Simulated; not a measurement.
# Si_i (6-fold void) (+1) in a 108-atom cell of SiC (P6_3mc), part 2 of 2

Wanted: the geometry of Si_i (6-fold void) at charge +1 in SiC (P6_3mc), and the states that it brings. We take a cell of 108 host atoms with 1 Si put in.

Plane-wave PAW DFT, r2SCAN and PBEsol; relaxation and single points of a defect supercell at fixed charge in a uniform background.

So far: Set-up; Relaxation, r2SCAN.

### Step 3. Single point on the relaxed structure

Level of this step: plane-wave PAW DFT, r2SCAN; single point of a charged defect supercell on the structure relaxed with r2SCAN; PAW set soft_1.

Defect states can disperse in a cell of this size, so the energy is taken again at a 2×2×2 shifted mesh, on the relaxed structure. This run also reports how far each state near the gap is spread, and the spin density at the nuclei.

The sampling is now a 2×2×2 shifted mesh.

Input file qp1_M1.point/input.yaml:

```yaml
crystal:
  checkpoint: "../qp1_M1.relax.run"
  host: checkpoint
total_charge: 1
basis:
  ecutwfc: 500
  xc_grid: 2
hamiltonian:
  xc: r2scan
  pseudopotentials: { kind: paw, paw: { folder: soft_1 } }
kpoints:
  mp_grid: { grid: [2, 2, 2], shift: [0.5, 0.5, 0.5] }
magnetization:
  spin_polarized: true
  initial_magnetization: 1
  spin_locking: { lock_magnetization: hard }
scf:
  occupations: { method: fermi_dirac, width: 0.01 }
  max_iter: 80
output:
  forces: true
  eigenvalues: true
  charged_corrections:
    epsilon: [7.09, 7.09, 7.35]
    static_epsilon: [10.43, 10.43, 10.95]
    defect_position: [0.111111, 0.222222, 0.437048]
  eigenstates: { localisation: true }
  populations: true
  efg: {}
checkpoint:
  read: "../qp1_M1.relax.run"
  write: "../qp1_M1.point.run"
  compress: false
  write_wavefunctions: false
  write_every: 100000
```

On the command line:

```console
dft run input.yaml --threads 4 --pin off --max-ram 15073MiB --backend cpu --events-out ev --progress --plain --runs-dir out
```

Numbers of over 12 decimals in the logs are rounded to 6 here.

What it wrote:

```text
[...]
crystal.checkpoint: the structure is that of <dir>, a `relax` run, at its step 8: its result, under r2scan at a charge of 1 e; 109 atoms read, 0 with a starting moment; crystal.structure_sha256 for this input is
[...]
Crystal: 109 atoms, lattice volume = 1116.095 Å³
Basis set: ecut = 500 eV, 28399 PW (Γ), exchange–correlation on 144×144×240 points (8 copies of the dense FFT grid, shifted against one another)
Bands: 327, of which v1, the nominal top of the filled ones, is band 218 counted from 1 (217 counted from 0)
Symmetry: 1 space group operations
[...]
k-points: 4 of 8 (time reversal used)
[...]
Stability of the state it starts from, as read at its close in the collinear treatment: not read, because the mixer in use, unlike msr1, does not test its closes by its own steps (another_mixer); its run was given moments
Starting moments: Σ|m| = 1 μB on 109 of 109 sites; this step starts from the density that it was given
[...]
SCF iter  11: F=-48772.861670 eV  HF=-48772.861670 eV  |F-HF|=5.89e-10  |Δ(HF+E_count)|=   6.90e-9  Δρ=4.84e-7 (↑4.80e-7 ↓4.84e-7)  dr2=8.21e-9  dr2_τ=3.03e-11  dr2_m=1.25e-10  M=1.000 μB ∫|m|=1.081 μB  ethr=5.92e-12  ⟨swp⟩=3.0  Hψ=6128  notcnv=0
SCF 1 converged in 11 iterations: F = -48772.861670 eV  dr2 = 8.21e-9
[...]
this state was not tested for a lower state beside it, because the mixer in use, unlike msr1, does not test its closes by its own steps (another_mixer; see scf.mixing.algorithm and scf.lower_state_search)
SCF converged after 11 iterations
Magnetization: 1.0000 μB (218.0000 up, 217.0000 down)
Absolute magnetization: 1.0845 μB (∫|ρ↑−ρ↓|, with the PAW one-centre terms)
[...]
Per-site moments (μB) at R_I (Å): [(0.000250361, 0.774691), (0.00743441, 0.746296), (0.000430267, 0.773783), [... 106 left out ...]
Free energy (F): -48772.861670 eV
[...]
Internal energy: -48772.861667 eV  (E = F + TS)
E sigma→0 (E₀):  -48772.861669 eV
Entropy (-TS):   -0.000003 eV (-0.000 meV/atom)
Fermi energy:    12.021798 (↑ 12.168748, ↓ 11.362466) eV
[...]
--- Forces (eV/Å), atoms counted from 1 ---
  atom   1  Si     0.04453904    -0.02140038     0.03692081
  atom   2  Si    -0.22906197     0.16275928     0.18693848
  [... 2 atoms left out ...]
  atom   5  Si     0.10895692     0.03092573    -0.01574632
  [... 2 atoms left out ...]
  atom   8  C      0.10634312     0.06268081     0.05667092
  [... 2 atoms left out ...]
  atom  11  C     -0.01643323     0.00724452     0.02904288
  [... 5 atoms left out ...]
  atom  17  Si     0.07327010    -0.04830342    -0.05368850
  [... 2 atoms left out ...]
  atom  20  C      0.14484275    -0.08688617     0.02463314
  [... 2 atoms left out ...]
  atom  23  C      0.02292665     0.00390512    -0.09727491
  [... 29 atoms left out ...]
  atom  53  Si     0.02040210    -0.10018960    -0.01469039
  [... 2 atoms left out ...]
  atom  56  C      0.04876743    -0.07525184     0.05862828
  [... 26 atoms left out ...]
  atom  83  C     -0.00009232     0.03088484    -0.10460521
  [... 25 atoms left out ...]
  atom 109  Si     0.05516514    -0.04511095    -0.13692968
  max |Σ_I F_I| component: 5.01e-3 eV/Å
--- PAW observables at the nuclei: V_zz in 10²¹ V/m², potentials from the cell's mean, atoms counted from 1 ---
  [... 8 lines on atoms farther from the defect left out ...]
  atom   5  Si V_zz =    +4.872964   η = 0.4074   by run symmetry: allowed
            electrostatic potential = -1361.181640 V   contact ρ = 12851.089121 e/Å³   contact ρ_s (e/Å³): all electrons +0.001007, valence +0.001343
  [... 4 lines on atoms farther from the defect left out ...]
  atom   8  C  V_zz =    -0.409822   η = 0.1812   by run symmetry: allowed
[...]
atom  11  C  V_zz =    +0.345805   η = 0.8286   by run symmetry: allowed
[...]
atom  17  Si V_zz =    +4.996432   η = 0.4019   by run symmetry: allowed
[...]
atom  20  C  V_zz =    -0.402377   η = 0.3641   by run symmetry: allowed
[...]
atom  23  C  V_zz =    +0.401760   η = 0.4352   by run symmetry: allowed
[...]
atom  53  Si V_zz =    +4.871821   η = 0.4049   by run symmetry: allowed
[...]
atom  56  C  V_zz =    -0.403323   η = 0.1325   by run symmetry: allowed
[...]
atom  83  C  V_zz =    +0.408955   η = 0.4019   by run symmetry: allowed
[...]
atom 109  Si V_zz =    -6.577841   η = 0.0458   by run symmetry: allowed
[...]
F Makov-Payne    = n/a  (the rows are of the electrons' constant alone; dft place-levels tells what screens the charge)
[...]
--- Band table (eV; the first three rows and the last of 8) ---
[...]
[... further k-points left out ...]
--- Löwdin populations: 109 sites ---
  site symbol       q [e]    m [muB]
     0     Si      2.9249     0.0006
     1     Si      2.9248     0.0379
  [... 2 atoms left out ...]
     4     Si      2.9589     0.0010
  [... 2 atoms left out ...]
     7      C      4.9211     0.0215
  [... 2 atoms left out ...]
    10      C      4.9506     0.0006
  [... 5 atoms left out ...]
    16     Si      2.9580     0.0005
  [... 2 atoms left out ...]
    19      C      4.9162     0.0068
  [... 2 atoms left out ...]
    22      C      4.9534     0.0034
  [... 29 atoms left out ...]
    52     Si      2.9590     0.0010
  [... 2 atoms left out ...]
    55      C      4.9217     0.0226
  [... 26 atoms left out ...]
    82      C      4.9535     0.0037
  [... 25 atoms left out ...]
   108     Si      3.2642     0.0339
  spilling = 0.011010 (of n_electrons = 435.000000)
```

Wall time 7.8 min (4 threads of Arm Neoverse V2, shared host); peak memory 9.2 GiB; 31 min of CPU time.

Under r2SCAN at a 2×2×2 shifted mesh the largest force component on this structure is 0.32 eV/Å, so it isn't at rest in these settings.

States next to the filling edge at the first k-point, on the run's own zero (eigenstates.tsv). The participation number counts the atoms that a state is spread over, of 109; bands count from 0.

```
spin  band  energy (eV)  occupation  participation  largest share on  share
down   211        8.869        1.00           58.8               C55   0.04
down   212        9.059        1.00           70.1               C19   0.03
down   213        9.094        1.00           68.1               C33   0.03
down   214        9.208        1.00           65.5              C103   0.03
down   215        9.319        1.00           65.8               C79   0.03
down   216       10.738        1.00           13.4             Si109   0.23
down   217       12.193        0.00           66.6               Si2   0.04
down   218       12.344        0.00           63.7              Si14   0.03
down   219       12.556        0.00           70.1               Si5   0.03
down   220       12.729        0.00           83.9              Si17   0.03
down   221       12.996        0.00           91.0              Si14   0.03
  up   212        9.053        1.00           70.3               C19   0.03
  up   213        9.089        1.00           67.9               C33   0.03
  up   214        9.202        1.00           65.5              C103   0.03
  up   215        9.314        1.00           65.4               C79   0.03
  up   216       10.723        1.00           13.4             Si109   0.23
  up   217       12.061        1.00           59.0               Si2   0.04
  up   218       12.276        0.00           60.6              Si14   0.03
  up   219       12.534        0.00           64.6               Si5   0.03
  up   220       12.689        0.00           88.7               Si2   0.02
  up   221       12.936        0.00           90.6              Si14   0.03
  up   222       13.314        0.00           82.4               Si2   0.03
```

Löwdin populations of the atoms near the centre, and their excess over far atoms of the same element, which can also hold differences between inequivalent host sites (the log counts sites from 0):

```
 atom  distance from the centre (Å)  electrons  excess
Si109                          0.38      3.264   0.330
  C56                          2.01      4.922  -0.055
   C8                          2.01      4.921  -0.055
  C20                          2.03      4.916  -0.060
 Si53                          2.09      2.959   0.025
  Si5                          2.09      2.959   0.025
 Si17                          2.10      2.958   0.024
  C11                          2.46      4.951  -0.026
```

The atoms' spheres hold 0.20 of the 1 μB, none over 0.01 μB.

Isotropic hyperfine couplings from the contact spin densities (Fermi contact term with core polarisation, no dipolar part), the largest:

```
 atom  isotope  distance from the centre (Å)  contact spin density (e/Å³)  A (MHz)
  C56      13C                          2.01                        0.313     52.2
   C8      13C                          2.01                        0.305     50.8
Si109     29Si                          0.38                        0.220    -29.0
  C20      13C                          2.03                        0.165     27.4
  C82      13C                          3.94                        0.159     26.5
  C70      13C                          5.83                        0.154     25.7
  C22      13C                          3.94                        0.152     25.4
 Si98     29Si                          3.94                        0.193    -25.4
 Si50     29Si                          3.93                        0.190    -25.0
  C46      13C                          5.84                        0.149     24.8
```

### Step 4. Levels and charges at this geometry, PBEsol

PBEsol on the same structure is run to see how far the result rests on the functional, though not on the errors that semilocal functionals share. This run also reports how far each state near the gap is spread, and the spin density at the nuclei.

qp1_M1.pbesol/input.yaml, as its differences from qp1_M1.point/input.yaml of step 3:

```diff
@@ -5,7 +5,7 @@
 basis:
-  ecutwfc: 500
+  ecutwfc: 420
   xc_grid: 2
 hamiltonian:
-  xc: r2scan
-  pseudopotentials: { kind: paw, paw: { folder: soft_1 } }
+  xc: pbesol
+  pseudopotentials: { kind: paw, paw: { folder: soft_1 }, xc_functional: pbe }
 kpoints:
@@ -30,4 +30,3 @@
 checkpoint:
-  read: "../qp1_M1.relax.run"
-  write: "../qp1_M1.point.run"
+  write: "../qp1_M1.pbesol.run"
   compress: false
```

What it wrote:

```text
[...]
Crystal: 109 atoms, lattice volume = 1116.095 Å³
Basis set: ecut = 420 eV, 21747 PW (Γ), exchange–correlation on 128×128×216 points (8 copies of the dense FFT grid, shifted against one another)
Bands: 327, of which v1, the nominal top of the filled ones, is band 218 counted from 1 (217 counted from 0)
Symmetry: 1 space group operations
[...]
k-points: 4 of 8 (time reversal used)
[...]
Starting moments: Σ|m| = 1 μB on 109 of 109 sites
[...]
SCF iter   1: F=—  HF=-47630.272500 eV  |F-HF|=—  |Δ(HF+E_count)|=         —  Δρ=7.37e-2 (↑7.31e-2 ↓7.37e-2)  dr2=2.97e2  dr2_m=4.21e-3  M=1.000 μB ∫|m|=1.000 μB  β_m=0.30  ethr=3.10e-3  ⟨swp⟩=6.0  Hψ=12078  notcnv=0  defer=625
[...]
atom 109  Si V_zz =    -5.853475   η = 0.0526   by run symmetry: allowed
[...]
--- Band table (eV; the first three rows and the last of 8) ---
[...]
[... further k-points left out ...]
--- Löwdin populations: 109 sites ---
  site symbol       q [e]    m [muB]
     0     Si      2.9921     0.0007
     1     Si      2.9818     0.0325
[...]
4     Si      3.0179     0.0013
[...]
7      C      4.8671     0.0228
[...]
10      C      4.8917     0.0008
[...]
16     Si      3.0170     0.0011
[...]
19      C      4.8626     0.0099
[...]
22      C      4.8948     0.0035
  [... 29 atoms left out ...]
    52     Si      3.0180     0.0013
  [... 2 atoms left out ...]
    55      C      4.8674     0.0235
  [... 26 atoms left out ...]
    82      C      4.8949     0.0038
  [... 25 atoms left out ...]
   108     Si      3.2806     0.0269
  spilling = 0.010417 (of n_electrons = 435.000000)
[key lines of the parts left out:]
SCF converged after 10 iterations
Magnetization: 1.0000 μB (218.0000 up, 217.0000 down)
Free energy (F): -47534.955334 eV
Fermi energy:    11.625374 (↑ 11.781864, ↓ 11.088301) eV
```

Elapsed: 4.6 min, on 4 threads; peak memory 6.9 GiB; 18 min of CPU time.

Under PBEsol at a 2×2×2 shifted mesh the largest force component on this structure is 0.31 eV/Å, so it isn't at rest in these settings.

The atoms' spheres hold 0.20 of the 1 μB, none over 0.01 μB.

Isotropic hyperfine couplings from the contact spin densities (Fermi contact term with core polarisation, no dipolar part), the largest:

```
atom  isotope  distance from the centre (Å)  contact spin density (e/Å³)  A (MHz)
 C56      13C                          2.01                        0.264     44.0
  C8      13C                          2.01                        0.258     43.0
 C82      13C                          3.94                        0.160     26.6
 C22      13C                          3.94                        0.155     25.8
 C20      13C                          2.03                        0.154     25.7
```

From the caveats of place-levels on the r2SCAN run of this state at a 2×2×2 shifted mesh, each cut to its opening words:

- charge +1 (1 μB): how wide its charge is, is not read beside other atoms or cores, and a band state would take no correction
- charge +1 (1 μB): its alignment with the host at atomic sites is doubtful: the mean over the far sites moves by -0.0972 eV from their farther parts to their nearer, more than [...]
- charge +1 (1 μB): the host's ions (past the first shell or, of a walk that freed a part, those that it held) aren't shown at rest: they stand up to 0.064 Å off their sites, 3.95 [...]
- charge +1 (1 μB): its sublattices stand up to 0.0467 Å off the host's, which by the two runs' forces adds about +0.03 eV to its energy against the host's, and moves the band [...]
- charge +1 (1 μB): its moments are held at its close (magnetization.spin_locking), by a field of 0.042 eV a Bohr magneton, and its energy and levels are of the state that this [...]
- charge +1 (1 μB): flagged: stability check not made

### Step 5. Outcome

```json
{
  "charge": "+1",
  "total moment": "1.00 μB, locked in the input",
  "energy gained in the first finished relaxation of this state as set up": "7.27 eV, from the start as set up",
  "largest displacement from the places given at the start (r2SCAN)": "0.39 Å",
  "neighbours of Si109 (r2SCAN)": "C 1.86, C 1.86, C 1.87, Si 2.31, Si 2.31, Si 2.31, Si 2.35, Si 2.35, Si 2.36 Å",
  "states at the filling edge (r2SCAN, 2×2×2 shifted mesh)": "highest filled above lowest empty",
  "states at the filling edge (PBEsol, 2×2×2 shifted mesh)": "highest filled above lowest empty"
}
```

At charge +1 the cell relaxes by 7.27 eV from its start (a figure that depends in part on that start) in its first finished relaxation; after the last one (r2SCAN) atoms stand up to 0.39 Å from the places given at the start. place-levels (r2SCAN) holds charge +1 at 1 μB, and puts (+2/+1) at 2.00 eV and (+1/0) at 2.32 eV above the valence top, with a gap of 2.37 eV. The energy fell by 7.272 eV from the randomly displaced start; against the sites as typed, Si109 ends farthest off, by 0.39 Å, once the mean shift is taken out. Under r2SCAN at a 2×2×2 shifted mesh the largest force component on this structure is 0.32 eV/Å, so it isn't at rest in these settings. Against a neutral run at the same places, place-levels reads the difference in charge as wide (3.17 Å where it is widest against the cell, wide from 1.39 Å); the carrier so read can be that of either run. Under r2SCAN at a 2×2×2 shifted mesh, the highest filled level lies above the lowest empty one, over k-points or spin channels, under a smearing of 0.01 eV. Under r2SCAN the spin or a carrier reads as spread out; as far as it is, those hyperfine couplings shrink as the cell grows and aren't those of a centre alone. Under PBEsol at a 2×2×2 shifted mesh, the highest filled level lies above the lowest empty one, over k-points or spin channels, under a smearing of 0.01 eV. Under PBEsol the spin or a carrier reads as spread out; as far as it is, those hyperfine couplings shrink as the cell grows and aren't those of a centre alone. Keep in mind (r2SCAN results): r2SCAN makes the gap too small and tends to spread out bound carriers; force components of up to 0.32 eV/Å remain in a run at the final settings.

[Logs are printed without paths, hosts, clocks, repeated set-up lines and the standing remarks that a program may print on its own settings, such as how far it seeks lower states.]

[Hosts, paths, dates, database ids (printed as entryN), source tags and the programs' standing remarks are cut or masked in the printed files.]

[A defect's name tells the site on which it was built; relaxed atoms can leave that site.]

[For some hosts the program warned that the k-mesh of the response run may be too coarse for force constants and the static dielectric constant; such warnings are not shown here.]
